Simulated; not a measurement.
# Levels of theory for the phonons of MoP (P-6m2)

Aim: how much do the phonons of MoP (P-6m2) hang on the functional and the potentials, and what does each cost?

Main program and level: unnamed code; DFT PBEsol, scalar-relativistic, plane waves, PAW; PAW set soft_1, in the first sound run; inputs show where later runs differ.

### 1. The structure

It takes space group P-6m2 (No. 187, hexagonal). Conventional cell: a = 3.223 Å, b = 3.223 Å, c = 3.191 Å, α = 90.00°, β = 90.00°, γ = 120.00°. Nearest to Mo lie 6 P at 2.45 Å. P has 6 Mo at 2.45 Å nearest. Farther neighbours are not listed.

As a file:

```cif
data_structure
_symmetry_space_group_name_H-M 'P 1'
_symmetry_Int_Tables_number 1
_cell_length_a 3.2230
_cell_length_b 3.2230
_cell_length_c 3.1910
_cell_angle_alpha 90.000
_cell_angle_beta 90.000
_cell_angle_gamma 120.000
_cell_volume 28.71
loop_
_atom_site_label
_atom_site_type_symbol
_atom_site_fract_x
_atom_site_fract_y
_atom_site_fract_z
_atom_site_occupancy
Mo1 Mo 0.00000 0.00000 0.00000 1
P2 P 0.33333 0.66667 0.50000 1
```

### 2. Bringing the structure to rest

Harmonic phonons are second derivatives at a point where the forces vanish, and they are wanted at zero stress, so atoms and cell are relaxed first.

input.yaml reads:

```yaml
crystal:
  lattice:
    - [3.223, 0.0, 0.0]
    - [-1.6115, 2.7911998764, 0.0]
    - [0.0, 0.0, 3.191]
  atoms:
    - { symbol: Mo, position: [0.0, 0.0, 0.0] }
    - { symbol: P, position: [0.3333333333, 0.6666666667, 0.5] }
kpoints:
  mp_grid: { grid: [15, 15, 14] }
hamiltonian:
  xc: pbesol
  pseudopotentials: { kind: paw, paw: { folder: soft_1 }, xc_functional: pbe }
scf:
  occupations: { method: gaussian, width: 0.1 }
output:
  forces: true
  stress: true
  eigenvalues: true
relax:
  adjacent_minimum: "off"
  f_tol: 0.005
  max_steps: 80
  cell: { stress_tol: 0.05 }
```

The run is started by

```
$ dft run input.yaml --threads 8 --pin off --max-ram 16384MiB --backend cpu --events-out ev --progress --plain --runs-dir out
```

Numbers of over 12 decimals in the logs are rounded to 6 here.

Output:

```text
Engine: dft, aarch64-unknown-linux-gnu
Pseudopotentials: kind: paw
Pseudopotential: Mo, paw, valence charge 14, recommended cutoff 420 eV (normal), soft_1/Mo.paw
Pseudopotential: P, paw, valence charge 5, recommended cutoff 420 eV (normal), soft_1/P.paw
Functional definition: PBEsol
  exchange = pbesol_x
  correlation = pbesol_c
Crystal: 2 atoms, lattice volume = 28.706 Å³
Basis set: ecut = 420 eV, 551 PW (Γ), exchange–correlation on 48×48×48 points (8 copies of the dense FFT grid, shifted against one another)
Bands: 14, of which v1, the nominal top of the filled ones, is band 10 counted from 1 (9 counted from 0)
Symmetry: 12 space group operations
Space group: P-6m2 (ITA 187), of the structure as read, at distance tolerance 3.1e-5 Å
k-points: 216 of 3150 (time reversal used)
Non-local potential: Mo, projectors of the file, l = 0: 3, l = 1: 2, l = 2: 2, l = 3: 1
Non-local potential: P, projectors of the file, l = 0: 2, l = 1: 2, l = 2: 1
PAW form: soft (Blöchl's): semilocal exchange-correlation on the pseudo side does not see the compensation charge
PAW frozen core: Mo, regenerated for the run's functional, and the local potential with it (the file was generated under x = pbe(κ = 0.804, μ = 0.219515), c = pbe(β = 0.066725))
PAW frozen core: P, regenerated for the run's functional, and the local potential with it (the file was generated under x = pbe(κ = 0.804, μ = 0.219515), c = pbe(β = 0.066725))
PAW one-centre angular grid: Mo, 590 points (default); XC on 64 Gauss nodes
PAW one-centre angular grid: P, 110 points (default); XC on 64 Gauss nodes
Initial density: superposition of atomic densities (chi_scale 0.1, normalization cell, long waves kept (reshape's long-wave potential 0.00 eV rms))
Initial wavefunctions: pseudopotential atomic-orbital guess
Functional: x = pbesol(κ = 0.804, μ = 0.123457), c = pbesol(β = 0.046)
SCF iter   1: F=—  HF=-5640.081100 eV  |F-HF|=—  |Δ(HF+E_count)|=         —  Δρ=9.63e-2  dr2=3.81e0  ethr=3.10e-3  ⟨swp⟩=5.8  Hψ=17745  notcnv=0
preconditioner: auto → none  [metal: Δε(μ)=0.019 eV  Ē_g=9.272 eV  σ=0.100 eV  W_gap=0.11  n_scr=8 (ndim 8)  ℏωp=23.0 eV  f_vac=0.000  D(μ)=0.95/eV (n_scr^D=8)  sad-step TF]
SCF iter   2: F=—  HF=-5639.510952 eV  |F-HF|=—  |Δ(HF+E_count)|=   5.70e-1  Δρ=6.47e-2  dr2=1.77e0  ethr=3.10e-3  ⟨swp⟩=2.2  Hψ=5973  notcnv=0  defer=72
SCF iter   3: F=—  HF=-5639.063365 eV  |F-HF|=—  |Δ(HF+E_count)|=   4.48e-1  Δρ=3.61e-3  dr2=1.85e-3  ethr=3.10e-3  ⟨swp⟩=3.2  Hψ=5968  notcnv=0  defer=72
SCF iter   4: F=—  HF=-5639.063829 eV  |F-HF|=—  |Δ(HF+E_count)|=   4.64e-4  Δρ=9.25e-4  dr2=1.85e-4  ethr=9.73e-6  ⟨swp⟩=2.4  Hψ=6412  notcnv=0  defer=69
SCF iter   5: F=—  HF=-5639.063831 eV  |F-HF|=—  |Δ(HF+E_count)|=   2.33e-6  Δρ=1.90e-4  dr2=8.92e-6  ethr=9.72e-7  ⟨swp⟩=2.1  Hψ=4717  notcnv=0  defer=69
SCF iter   6: F=—  HF=-5639.063833 eV  |F-HF|=—  |Δ(HF+E_count)|=   1.80e-6  Δρ=3.04e-5  dr2=1.29e-7  ethr=4.69e-8  ⟨swp⟩=2.3  Hψ=4510  notcnv=0  defer=69
SCF iter   7: F=-5639.063833 eV  HF=-5639.063833 eV  |F-HF|=3.61e-9  |Δ(HF+E_count)|=   5.49e-8  Δρ=5.45e-6  dr2=6.15e-9  ethr=5.26e-10  ⟨swp⟩=6.6  Hψ=13218  notcnv=0
SCF 1 converged in 7 iterations: F = -5639.063833 eV  dr2 = 6.15e-9
  greatest PAW one-centre occupation: 0.999 electrons in one spin orbital (limit 2), on the Mo atom at site 0 (counted from 0), in its partial waves of l = 0
relax step   1: F+E_penalty+E_count = -5639.06383297 eV  Δ(F+E_penalty+E_count) = +0.000e0 eV  max|allowed force component| = 0.000e0 eV/Å  Δτ_max = 0.0000 Å  P = -3.655 GPa  Ω = 28.706 Å³  (7 SCF iters, dr2 threshold 1.00e-7 eV, accepted)
Crystal: 2 atoms, lattice volume = 28.131 Å³
Initial density: handed on by an earlier stage of this run
Initial wavefunctions: those handed on with the density
iter 1 solved again at ethr=3.22e-6 eV; its pass at ethr=3.10e-3 eV (dr2=6.12e-4 eV) is discarded
SCF iter   1: F=—  HF=-5639.068686 eV  |F-HF|=—  |Δ(HF+E_count)|=         —  Δρ=1.38e-3  dr2=5.86e-4  ethr=3.22e-6  ⟨swp⟩=1.1  Hψ=19763  notcnv=0
preconditioner: auto → none  [metal: Δε(μ)=0.006 eV  Ē_g=8.975 eV  σ=0.100 eV  W_gap=0.04  n_scr=8 (ndim 8)  ℏωp=23.2 eV  f_vac=0.000  D(μ)=0.95/eV (n_scr^D=8)]
SCF iter   2: F=—  HF=-5639.068576 eV  |F-HF|=—  |Δ(HF+E_count)|=   1.10e-4  Δρ=6.55e-4  dr2=1.16e-4  ethr=3.09e-6  ⟨swp⟩=1.0  Hψ=3033  notcnv=0
SCF iter   3: F=—  HF=-5639.068558 eV  |F-HF|=—  |Δ(HF+E_count)|=   1.76e-5  Δρ=6.81e-5  dr2=5.51e-7  ethr=6.13e-7  ⟨swp⟩=2.3  Hψ=3958  notcnv=0
iter 4 did not close the SCF: its close was put off for the readings that it lacked (scf_convergence_deferred on its scf_iter line)
SCF iter   4: F=-5639.068558 eV  HF=-5639.068558 eV  |F-HF|=8.64e-9  |Δ(HF+E_count)|=   1.45e-7  Δρ=1.37e-5  dr2=2.67e-8  ethr=2.90e-9  ⟨swp⟩=2.2  Hψ=4977  notcnv=0
iter 5 did not close the SCF: its close was put off for the readings that it lacked (scf_convergence_deferred on its scf_iter line)
SCF iter   5: F=-5639.068558 eV  HF=-5639.068558 eV  |F-HF|=2.99e-10  |Δ(HF+E_count)|=  5.87e-10  Δρ=2.80e-6  dr2=5.71e-10  ethr=1.40e-10  ⟨swp⟩=2.6  Hψ=5050  notcnv=0
SCF iter   6: F=-5639.068558 eV  HF=-5639.068558 eV  |F-HF|=0.00e0  |Δ(HF+E_count)|=  3.24e-10  Δρ=1.50e-7  dr2=3.04e-12  ethr=3.01e-12  ⟨swp⟩=1.0  Hψ=7642  notcnv=0
SCF 2 converged in 6 iterations: F = -5639.068558 eV  dr2 = 3.04e-12
relax step   2: F+E_penalty+E_count = -5639.06855850 eV  Δ(F+E_penalty+E_count) = -4.726e-3 eV  max|allowed force component| = 4.626e-18 eV/Å  Δτ_max = 0.0000 Å  P = +1.046 GPa  Ω = 28.131 Å³  energy of the carried Pulay correction = +7.306e-5 eV  (6 SCF iters, dr2 threshold 2.00e-7 eV, accepted)
Crystal: 2 atoms, lattice volume = 28.272 Å³
iter 1 solved again at ethr=3.64e-7 eV; its pass at ethr=3.10e-3 eV (dr2=6.92e-5 eV) is discarded
SCF iter   1: F=—  HF=-5639.069004 eV  |F-HF|=—  |Δ(HF+E_count)|=         —  Δρ=5.33e-4  dr2=7.37e-5  ethr=3.64e-7  ⟨swp⟩=2.4  Hψ=19637  notcnv=0
preconditioner: auto → none  [metal: Δε(μ)=0.012 eV  Ē_g=8.938 eV  σ=0.100 eV  W_gap=0.07  n_scr=8 (ndim 8)  ℏωp=23.2 eV  f_vac=0.000  D(μ)=0.96/eV (n_scr^D=8)]
SCF iter   2: F=—  HF=-5639.068987 eV  |F-HF|=—  |Δ(HF+E_count)|=   1.77e-5  Δρ=2.26e-4  dr2=9.35e-6  ethr=3.64e-7  ⟨swp⟩=2.7  Hψ=4253  notcnv=0
SCF iter   3: F=—  HF=-5639.068985 eV  |F-HF|=—  |Δ(HF+E_count)|=   1.32e-6  Δρ=5.46e-5  dr2=4.69e-7  ethr=4.92e-8  ⟨swp⟩=1.2  Hψ=3182  notcnv=0
iter 4 did not close the SCF: its close was put off for the readings that it lacked (scf_convergence_deferred on its scf_iter line)
SCF iter   4: F=-5639.068985 eV  HF=-5639.068985 eV  |F-HF|=2.16e-10  |Δ(HF+E_count)|=   1.90e-8  Δρ=5.17e-6  dr2=2.81e-9  ethr=2.47e-9  ⟨swp⟩=2.3  Hψ=3935  notcnv=0
iter 5 did not close the SCF: its close was put off for the readings that it lacked (scf_convergence_deferred on its scf_iter line)
SCF iter   5: F=-5639.068985 eV  HF=-5639.068985 eV  |F-HF|=2.64e-11  |Δ(HF+E_count)|=  9.08e-10  Δρ=8.49e-7  dr2=9.39e-11  ethr=1.48e-11  ⟨swp⟩=2.3  Hψ=4712  notcnv=0
SCF iter   6: F=-5639.068985 eV  HF=-5639.068985 eV  |F-HF|=2.73e-12  |Δ(HF+E_count)|=  4.55e-12  Δρ=1.38e-7  dr2=2.91e-12  ethr=1.00e-12  ⟨swp⟩=1.0  Hψ=8995  notcnv=0
SCF 3 converged in 6 iterations: F = -5639.068985 eV  dr2 = 2.91e-12
relax step   3: F+E_penalty+E_count = -5639.06898526 eV  Δ(F+E_penalty+E_count) = -4.268e-4 eV  max|allowed force component| = 9.252e-18 eV/Å  Δτ_max = 0.0000 Å  P = +0.009 GPa  Ω = 28.272 Å³  energy of the carried Pulay correction = +5.622e-5 eV  (6 SCF iters, dr2 threshold 2.00e-7 eV, accepted)
[...]
relax step   4: F+E_penalty+E_count = -5639.06904040 eV  Δ(F+E_penalty+E_count) = -5.514e-5 eV  max|allowed force component| = 1.850e-17 eV/Å  Δτ_max = 0.0000 Å  P = -0.001 GPa  Ω = 28.264 Å³  energy of the carried Pulay correction = +5.666e-5 eV  (6 SCF iters, dr2 threshold 2.00e-7 eV, accepted)
Initial wavefunctions: pseudopotential atomic-orbital guess (no wavefunctions were taken with the density)
iter 1 solved again at ethr=6.63e-8 eV; its pass at ethr=3.10e-3 eV (dr2=1.26e-5 eV) is discarded
SCF iter   1: F=—  HF=-5639.068983 eV  |F-HF|=—  |Δ(HF+E_count)|=         —  Δρ=1.66e-5  dr2=1.20e-8  ethr=6.63e-8  ⟨swp⟩=3.1  Hψ=25983  notcnv=0
preconditioner: auto → none  [metal: Δε(μ)=0.010 eV  Ē_g=8.939 eV  σ=0.100 eV  W_gap=0.06  n_scr=8 (ndim 8)  ℏωp=23.2 eV  f_vac=0.000  D(μ)=0.96/eV (n_scr^D=8)]
SCF iter   2: F=—  HF=-5639.068985 eV  |F-HF|=—  |Δ(HF+E_count)|=   1.21e-6  Δρ=8.05e-6  dr2=2.52e-9  ethr=6.32e-11  ⟨swp⟩=2.1  Hψ=5008  notcnv=0
SCF iter   3: F=—  HF=-5639.068985 eV  |F-HF|=—  |Δ(HF+E_count)|=   2.07e-9  Δρ=5.38e-7  dr2=2.05e-11  ethr=1.33e-11  ⟨swp⟩=3.0  Hψ=5077  notcnv=0
iter 4 did not close the SCF: its close was put off for the readings that it lacked (scf_convergence_deferred on its scf_iter line)
SCF iter   4: F=-5639.068985 eV  HF=-5639.068985 eV  |F-HF|=0.00e0  |Δ(HF+E_count)|=  1.64e-11  Δρ=1.25e-7  dr2=1.76e-12  ethr=1.00e-12  ⟨swp⟩=1.0  Hψ=3024  notcnv=0
iter 5 did not close the SCF: its close was put off for the readings that it lacked (scf_convergence_deferred on its scf_iter line)
SCF iter   5: F=-5639.068985 eV  HF=-5639.068985 eV  |F-HF|=0.00e0  |Δ(HF+E_count)|=  2.73e-12  Δρ=1.00e-8  dr2=2.75e-14  ethr=1.00e-12  ⟨swp⟩=1.0  Hψ=3024  notcnv=0
iter 6 did not close the SCF: its close was put off for the readings that it lacked (scf_convergence_deferred on its scf_iter line)
SCF iter   6: F=-5639.068985 eV  HF=-5639.068985 eV  |F-HF|=0.00e0  |Δ(HF+E_count)|=  9.09e-13  Δρ=1.78e-9  dr2=4.14e-16  ethr=1.00e-12  ⟨swp⟩=1.0  Hψ=3024  notcnv=0
iter 7 did not close the SCF: its close was put off for the readings that it lacked (scf_convergence_deferred on its scf_iter line)
SCF iter   7: F=-5639.068985 eV  HF=-5639.068985 eV  |F-HF|=9.09e-13  |Δ(HF+E_count)|=  9.09e-13  Δρ=5.77e-10  dr2=7.46e-17  ethr=1.00e-12  ⟨swp⟩=1.0  Hψ=3024  notcnv=0
SCF iter   8: F=-5639.068985 eV  HF=-5639.068985 eV  |F-HF|=1.82e-12  |Δ(HF+E_count)|=    0.00e0  Δρ=1.18e-10  dr2=3.03e-18  ethr=1.00e-12  ⟨swp⟩=1.8  Hψ=7355  notcnv=0
SCF 5 converged in 8 iterations: F = -5639.068985 eV  dr2 = 3.03e-18
relax step   5: F+E_penalty+E_count = -5639.06898463 eV  Δ(F+E_penalty+E_count) = +5.576e-5 eV  max|allowed force component| = 5.782e-19 eV/Å  Δτ_max = 0.0000 Å  P = -0.001 GPa  Ω = 28.264 Å³  stress off target by 3.99e-3 GPa  SCF on the basis re-selected at this cell (its energy is not comparable with the rows above)  (8 SCF iters)
basis re-selected at this cell: Δ(F+E_penalty+E_count) = +5.576e-5 eV, ΔP = +0.000 GPa vs the last step (what re-selecting the basis moved, of the pressure what is left beyond the Pulay correction that the steps carried, after the strain that the cell walked since its last selection, with what the two solves' SCF thresholds leave and, on support functions, any second-order correction that the steps lacked; it is no m [...]
SCF converged after 8 iterations
Free energy (F): -5639.068985 eV
Harris-Foulkes:  -5639.068985 eV  (|F-HF|=1.82e-12)
Internal energy: -5639.064183 eV  (E = F + TS)
E sigma→0 (E₀):  -5639.066584 eV
Entropy (-TS):   -0.004802 eV (-2.401 meV/atom)
Fermi energy:    17.434131 eV
--- Per-component energies (eV) ---
  E_band       = -59.022363
  E_kinetic    = 497.107187
  E_local      = -998.606542  (includes V_loc(G=0)·N_el)
  E_nonlocal   = 182.885866
  E_hartree    = 356.151439
  E_xc         = -250.045532
  E_vxc        = -283.827176  (∫ρ·V_xc dr)
  E_paw        = -3697.903712  (= ΣΔE_a)
  E_vpaw       = -168.884623  (= ΣTr[D̂ρ^β])
  E_aug_tail   = 0.000045  (compensation charges beyond the density's cutoff)
  E_ewald      = -1728.908331
  E_core_change = 0.255396  (= ΣΔE_core)
  E_smearing   = -0.004802  (= −TS)
  E_closure    = 0.000000  (closes the sum)
  Σ components = -5639.068985   (vs F -5639.068985, Δ=0.00e0)
--- Forces (eV/Å), atoms counted from 1 ---
  atom   1  Mo     0.00000000    -0.00000000    -0.00000000
  atom   2  P      0.00000000    -0.00000000    -0.00000000
  max |Σ_I F_I| component: 1.48e-16 eV/Å
--- Stress (GPa, compression-positive) ---
       -0.003624       0.000000      -0.000000
        0.000000      -0.003624      -0.000000
       -0.000000      -0.000000       0.003993
  P = ⅓ Tr σ = -0.0011 GPa (-0.011 kbar)
--- Band table (eV; the first three rows and the last of 216) ---
  k-point 0: bands = [... 6 lower, 14.0865, 14.0865, 16.7785, 17.7376, 17.7376, 21.6682, 21.6682, 22.9915]
  k-point 1: bands = [... 6 lower, 14.1265, 14.1265, 16.7275, 17.5137, 17.5137, 21.8534, 21.8534, 23.0603]
  k-point 2: bands = [... 6 lower, 14.2409, 14.2409, 16.7078, 17.0047, 17.0047, 22.1169, 22.1169, 23.2543]
  k-point 215: bands = [... 6 lower, 11.6799, 14.2089, 16.0782, 19.0231, 20.8805, 21.7332, 21.7803, 22.4746]
--- Relaxed structure (4 steps of the walk, 4 accepted, 1 SCFs on fresh bases) ---
  F+E_penalty+E_count = -5639.06898463 eV   max|allowed force component| = 5.782e-19 eV/Å   (the final SCF, on the basis selected at the relaxed cell)
  cell:  # Å, volume = 28.2640 Å³
    - [3.206902, 0.0, 0.0]
    - [-1.603451, 2.777259, 0.0]
    - [0.0, 0.0, 3.173445]
  atoms:
    - { symbol: Mo, position: [0, -3.700743415524895e-17, 0.0] }
    - { symbol: P, position: [0.333333, 0.666667, 0.500000] }
```

Run time: 5.3 s. Hardware: 8 threads of Arm Neoverse V2, shared host; peak memory 0.47 GiB; 38 s of CPU time.

Relaxation path:

```tsv
step	energy less that of the first step (eV)	largest force component (eV/Å)	pressure (GPa)	volume (Å³)
1	0.0000	0.0000	-3.66	28.71
2	-0.0047	0.0000	1.05	28.13
3	-0.0052	0.0000	0.01	28.27
4	-0.0052	0.0000	0.00	28.26
5*	-0.0052	0.0000	0.00	28.26
```

Relaxation steps marked * repeat the geometry before them on a plane-wave basis chosen anew for their cell, so energy and pressure can jump there.

The run keeps the 12 symmetry operations that it works with, so distortions that break them were not tested.

```tsv
conventional cell, symmetrised	before	after	change
a (Å)	3.223	3.207	-0.5 %
b (Å)	3.223	3.207	-0.5 %
c (Å)	3.191	3.173	-0.6 %
volume (Å³/atom)	14.35	14.13	-1.5 %
```

The relaxed structure:

```cif
data_structure
_symmetry_space_group_name_H-M 'P 1'
_symmetry_Int_Tables_number 1
_cell_length_a 3.2069
_cell_length_b 3.2069
_cell_length_c 3.1734
_cell_angle_alpha 90.000
_cell_angle_beta 90.000
_cell_angle_gamma 120.000
_cell_volume 28.26
loop_
_atom_site_label
_atom_site_type_symbol
_atom_site_fract_x
_atom_site_fract_y
_atom_site_fract_z
_atom_site_occupancy
Mo1 Mo 0.00000 0.00000 0.00000 1
P2 P 0.33333 0.66667 0.50000 1
```

Numbers from this step:

* pressure: -0.001085 GPa
* volume per atom: 14.13 Å³
* gap on the k-mesh: 0 eV

In this step the volume went from 14.35 to 14.13 Å³/atom.

### 3. Relaxing to small forces for the phonons

Phonons need a cell at rest on their own settings, so the relaxation is repeated with tight tolerances on forces and stress, using the mesh and the filling of the phonon run that follows.

input.yaml reads:

```yaml
crystal:
  lattice:
    - [3.206902015, 0.0, 0.0]
    - [-1.6034510075, 2.7772586124, 0.0]
    - [0.0, 0.0, 3.1734454187]
  atoms:
    - { symbol: Mo, position: [0.0, 0.0, 0.0] }
    - { symbol: P, position: [0.3333333333, 0.6666666667, 0.5] }
kpoints:
  mp_grid: { grid: [15, 15, 16] }
hamiltonian:
  xc: pbesol
  pseudopotentials: { kind: paw, paw: { folder: soft_1 }, xc_functional: pbe }
scf:
  occupations: { method: methfessel_paxton, width: 0.2 }
output:
  forces: true
  stress: true
  eigenvalues: true
  write_density: true
  write_potential: true
  elf: true
  volumetric_format: npy
relax:
  adjacent_minimum: "off"
  f_tol: 0.001
  max_steps: 60
  cell: { stress_tol: 0.01 }
```

Output:

```text
[...]
Crystal: 2 atoms, lattice volume = 28.264 Å³
Basis set: ecut = 420 eV, 551 PW (Γ), exchange–correlation on 48×48×48 points (8 copies of the dense FFT grid, shifted against one another)
Bands: 14, of which v1, the nominal top of the filled ones, is band 10 counted from 1 (9 counted from 0)
Symmetry: 12 space group operations
[...]
k-points: 243 of 3600 (time reversal used)
[...]
k-point 242: bands = [... 6 lower, 11.6833, 14.2112, 16.0809, 19.0273, 20.8858, 21.7363, 21.7855, 22.4799]
--- Relaxed structure (3 steps of the walk, 2 accepted, 1 SCFs on fresh bases) ---
[...]
cell:  # Å, volume = 28.2595 Å³
    - [3.206501, 0.0, 0.0]
    - [-1.603250, 2.776911, 0]
    - [0.0, 0, 3.173743]
  atoms:
    - { symbol: Mo, position: [0, -3.700743415524894e-17, 0] }
    - { symbol: P, position: [0.333333, 0.666667, 0.500000] }
[key lines of the parts left out:]
SCF converged after 4 iterations
Free energy (F): -5639.068073 eV
Fermi energy:    17.438596 eV
P = ⅓ Tr σ = -0.0022 GPa (-0.022 kbar)
```

Elapsed: 4.9 s, on 8 threads; peak memory 0.49 GiB.

Little changed from the start: no atom moved by 0.005 Å and no cell edge by 0.1 %.

This step gave:

```yaml
pressure: -0.002243 GPa
```

Electrostatic potential energy in the ac plane at fractional y = 0.667, with atoms of P within 0.2 Å of it. With pseudopotentials it is smooth inside the atoms' cores, unlike the true potential.

Ten even steps from '_' (-33 eV) to '@' (18 eV):
```
##%%@@@@@@@@@@@@@@@@@@%%##******##
%%@@@@@@@@@@@@@@@@@@@@%%%%########
%%@@@@@@%%%%%%%%@@@@@@@@%%%%%%%%%%
@@@@%%##**++++**##%%@@@@@@@@@@@@@@
@@%%##++--....::==**%%@@@@@@@@@@@@
@@%%++::________..==##%%@@@@@@@@@@
@@##==____________::**%%@@@@@@@@@@
@@##--____________::**%%@@@@@@@@@@
@@##==____________::**%%@@@@@@@@@@
@@%%++::________..==##%%@@@@@@@@@@
@@%%##++--....::==**%%@@@@@@@@@@@@
@@@@%%##**++++**##%%@@@@@@@@@@@@@@
%%@@@@@@%%%%%%%%@@@@@@@@%%%%%%%%%%
%%@@@@@@@@@@@@@@@@@@@@%%%%########
##%%@@@@@@@@@@@@@@@@@@%%##******##
##%%@@@@@@@@@@@@@@@@@@%%##**++++**
```
Columns run along a (3.2 Å; values clipped at the 3rd and 97th percentile), rows up along c (3.2 Å). Atoms in or near the plane, at fractional coordinates: P at (0.33, 0.50).

ELF in the ac plane at fractional y = 0.667, with atoms of P within 0.2 Å of it. It is the smooth field of the valence electrons, not physical close to the nuclei.

Ten even steps from '0' (0.00) to '9' (0.78):
```
22233333322233443
33455665543223333
34678888875322222
47899999997532223
68998768999742224
79984213799853235
89951000389864335
89840000279864336
89951000389864335
79984213799853235
68998768999742224
47899999997532223
34678888875322222
33455665543223333
22233333322233443
22222222222234443
```
Columns run along a (3.2 Å), rows up along c (3.2 Å). Atoms in or near the plane, at fractional coordinates: P at (0.33, 0.50).

Valence density in the ac plane at fractional y = 0.667, with atoms of P within 0.2 Å of it. It is the smooth field of the valence electrons, not physical close to the nuclei.

Ten even steps from '0' (0.07 e/Å³) to '9' (0.94 e/Å³):
```
53222222223457887
43333333333345665
33444444443334443
34556666654332223
34677777765322222
35676445775422112
35763112576421112
35752001466421112
35763112576421112
35676445775422112
34677777765322222
34556666654332223
33444444443334443
43333333333345665
53222222223457887
53221111222468997
```
Columns run along a (3.2 Å), rows up along c (3.2 Å). Atoms in or near the plane, at fractional coordinates: P at (0.33, 0.50).

The forces vanish by symmetry and the pressure is -0.002 GPa, within the tolerances set. The cell now holds 14.13 Å³/atom.

(Continued in part 2 of 3.)

[Logs are printed without paths, hosts, clocks, repeated set-up lines and the standing remarks that a program may print on its own settings, such as how far it seeks lower states.]

[Hosts, paths, dates, database ids (printed as entryN), source tags and the programs' standing remarks are cut or masked in the printed files.]
